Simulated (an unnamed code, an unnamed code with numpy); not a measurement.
# Strain and the band edges of SiO2, part 2 of 2

Wanted: volume and shear deformation potentials of SiO2, with elastic constants from the same runs. The cell was relaxed beforehand at this level; its volume lies 1.1 % over that of the starting entry.

unnamed code; DFT PBEsol, scalar-relativistic, plane waves, PAW; PAW set soft_1.

So far. Step 5 (Strained cell: uniform, -0.5 %): The pressure is 2.07 GPa.

## (8) Strained cell: along z, +0.5 %

A stretch along z gives the potentials and stresses for that axis.

The cell differs from the one that the last finished run ended in (a 5.055 → 5.081 Å, c 5.560 → 5.588 Å; other edges change by under 0.2 %).

input.yaml reads:

```yaml
crystal:
  lattice:
    - [5.080770972, 0.0, 0.0]
    - [-2.540385486, 4.4000767326, 0.0]
    - [0.0, 0.0, 5.5877534854]
  atoms:
    - { symbol: Si, position: [0.0, 0.5, 0.3333333333] }
    - { symbol: Si, position: [0.5, 0.5, 0.6666666667] }
    - { symbol: Si, position: [0.5, 0.0, 0.0] }
    - { symbol: O, position: [0.5845326933, 0.7922663466, 0.8333333333] }
    - { symbol: O, position: [0.7922663466, 0.5845326933, 0.5] }
    - { symbol: O, position: [0.7922663466, 0.2077336534, 0.1666666667] }
    - { symbol: O, position: [0.4154673067, 0.2077336534, 0.8333333333] }
    - { symbol: O, position: [0.2077336534, 0.4154673067, 0.5] }
    - { symbol: O, position: [0.2077336534, 0.7922663466, 0.1666666667] }
kpoints:
  mp_grid: { grid: [6, 6, 4] }
hamiltonian:
  xc: pbesol
  pseudopotentials: { kind: paw, paw: { folder: soft_1 }, xc_functional: pbe }
scf:
  occupations: { method: gaussian, width: 0.01 }
  n_extra_bands: 9
output:
  forces: true
  stress: true
  eigenvalues: true
  eigenstates: { kpoints: [[0.0, 0.0, 0.0], [0.0, 0.0, -0.423307162]] }
  write_potential: true
  volumetric_format: npy
basis:
  ecutwfc: 600.0
relax:
  adjacent_minimum: "off"
  f_tol: 0.002
  max_steps: 30
```

Run with:

```
$ dft run input.yaml --threads 4 --pin off --max-ram 16384MiB --backend cpu --events-out ev --progress --plain --runs-dir out
```

Numbers of over 12 decimals in the logs are rounded to 6 here.

The log of the run:

```text
[...]
Crystal: 9 atoms, lattice volume = 124.919 Å³
Basis set: ecut = 600 eV, 4157 PW (Γ), exchange–correlation on 90×90×90 points (8 copies of the dense FFT grid, shifted against one another)
Bands: 33, of which v1, the nominal top of the filled ones, is band 24 counted from 1 (23 counted from 0)
Symmetry: 12 space group operations
[...]
- { symbol: Si, position: [0.5, 0.500000, 0.666667] }
    - { symbol: Si, position: [0.5, 0, 0] }
    - { symbol: O, position: [0.583805, 0.791902, 0.833333] }
    - { symbol: O, position: [0.791902, 0.583805, 0.5] }
    - { symbol: O, position: [0.791902, 0.208098, 0.166667] }
    - { symbol: O, position: [0.416195, 0.208098, 0.833333] }
    - { symbol: O, position: [0.208098, 0.416195, 0.5] }
    - { symbol: O, position: [0.208098, 0.791902, 0.166667] }
[key lines of the parts left out:]
SCF converged after 2 iterations
Free energy (F): -5239.836636 eV
Fermi energy:    4.374591 eV
P = ⅓ Tr σ = -0.7101 GPa (-7.101 kbar)
```

Wall time 13 s (4 threads of Arm Neoverse V1, shared host); peak memory 0.53 GiB; 50 s of CPU time.

From the run's Fermi level; bands 1 to 24 are filled. Levels at the listed points:

```
k1  k2       k3  band 22 (eV)  band 23 (eV)  band 24 (eV)  band 25 (eV)  band 26 (eV)  band 27 (eV)
 0   0        0        -3.216        -3.216        -2.935         2.763         6.025         6.025
 0   0  -0.4233        -3.084         -2.79        -2.752         4.162         4.999         5.563
```

## (9) Strained cell: along z, -0.5 %

The same strain reversed: the difference of the two runs gives the linear term.

The cell differs from the one that the last finished run ended in (c 5.588 → 5.532 Å).

Edit input.yaml of step 8 so:

```diff
@@ -4,3 +4,3 @@
     - [-2.540385486, 4.4000767326, 0.0]
-    - [0.0, 0.0, 5.5877534854]
+    - [0.0, 0.0, 5.5321539482]
   atoms:
```

The log of the run:

```text
[...]
Crystal: 9 atoms, lattice volume = 123.676 Å³
Basis set: ecut = 600 eV, 4109 PW (Γ), exchange–correlation on 90×90×90 points (8 copies of the dense FFT grid, shifted against one another)
Bands: 33, of which v1, the nominal top of the filled ones, is band 24 counted from 1 (23 counted from 0)
Symmetry: 12 space group operations
[...]
- { symbol: Si, position: [0.5, 0.5, 0.666667] }
    - { symbol: Si, position: [0.500000, 0, 0] }
    - { symbol: O, position: [0.585269, 0.792635, 0.833333] }
    - { symbol: O, position: [0.792635, 0.585269, 0.5] }
    - { symbol: O, position: [0.792635, 0.207365, 0.166667] }
    - { symbol: O, position: [0.414731, 0.207365, 0.833333] }
    - { symbol: O, position: [0.207365, 0.414731, 0.5] }
    - { symbol: O, position: [0.207365, 0.792635, 0.166667] }
[key lines of the parts left out:]
SCF converged after 2 iterations
Free energy (F): -5239.836679 eV
Fermi energy:    4.473325 eV
P = ⅓ Tr σ = 0.7144 GPa (7.144 kbar)
```

The job ended after 13 s (4 threads; peak memory 0.53 GiB).

From the run's Fermi level; bands 1 to 24 are filled. Levels at the listed points:

```
k1  k2       k3  band 22 (eV)  band 23 (eV)  band 24 (eV)  band 25 (eV)  band 26 (eV)  band 27 (eV)
 0   0        0        -3.249        -3.249        -2.978         2.788         6.046         6.046
 0   0  -0.4233        -3.089        -2.824        -2.781           4.2          5.04         5.585
```

## (10) Deformation potentials

Levels of different cells share no zero. Differences between bands need none; single edges are taken against the potential at the nuclei.

This step: DFT PBEsol, scalar-relativistic, plane waves, PAW; PAW set soft_1 (unnamed code with numpy post-processing).

This step gave:

```
modulus for uniform scaling (Voigt)     : 135.6 GPa
conduction volume potential             : -1.95 eV, from the electrostatic potential at the nuclei
valence volume potential                : 2.451 eV, from the electrostatic potential at the nuclei
longitudinal constants                  : 194.7, 194.7, 194.5 GPa, along x, y and z of the run's Cartesian frame, ions relaxed
bulk modulus                            : 134.6 GPa
volume deformation potential of the gap : -4.401 eV, dE_gap/dlnV
```

Central differences at +-0.005; hydro per unit volume strain; mean over a degenerate set; potential at the nuclei: smooth potential under a Gaussian of 0.2 Å, mean over atoms; neither reference gives absolute potentials; axial rows are left out, since a level close to the edge can cross it under strain. Deformation, by row:

```
strain        band     point  kx (Å⁻¹)  ky (Å⁻¹)  kz (Å⁻¹)  dE/d(strain), from the electrostatic potential at the nuclei (eV)  the same from the deepest semicore band (eV)  lowest branch less the mean (eV)  highest branch less the mean (eV)
 hydro  conduction         Γ         0         0         0                                                              -1.95                                             -                                 -                                  -
 hydro     valence  Γ-A 0.85         0         0    -0.478                                                              2.451                                             -                                 -                                  -
```

One per cent more volume, by uniform scaling, moves the gap of 5.54 eV by -44 meV.

## (11) What came out

```
modulus for uniform scaling (Voigt)     : 135.6 GPa
conduction volume potential             : -1.95 eV, from the electrostatic potential at the nuclei
valence volume potential                : 2.451 eV, from the electrostatic potential at the nuclei
longitudinal constants                  : 194.7, 194.7, 194.5 GPa, along x, y and z of the run's Cartesian frame, ions relaxed
bulk modulus                            : 134.6 GPa
volume deformation potential of the gap : -4.401 eV, dE_gap/dlnV
```

**Reading.** The gap changes by -4.40 eV per unit of uniform volume strain; no pressure coefficient is given, since the simple scheme used here fails for monoclinic and triclinic cells, for very soft cells and where levels near the edge can cross. Uniform shrinking of the cell opens the gap. Differences between bands need no reference. Shifts of a single edge depend on the reference, and the one used here is not absolute. A zone-centre mode is imaginary: this structure is unstable and would distort. The PAW files were made for PBE, whichever functional acts on the valence electrons.

[Launcher and loader lines and one remark on files are left out of these logs.]

[Logs are printed without paths, hosts, clocks, repeated set-up lines and the standing remarks that a program may print on its own settings, such as how far it seeks lower states.]

[Hosts, paths, dates, database ids (printed as entryN), source tags and the programs' standing remarks are cut or masked in the printed files.]
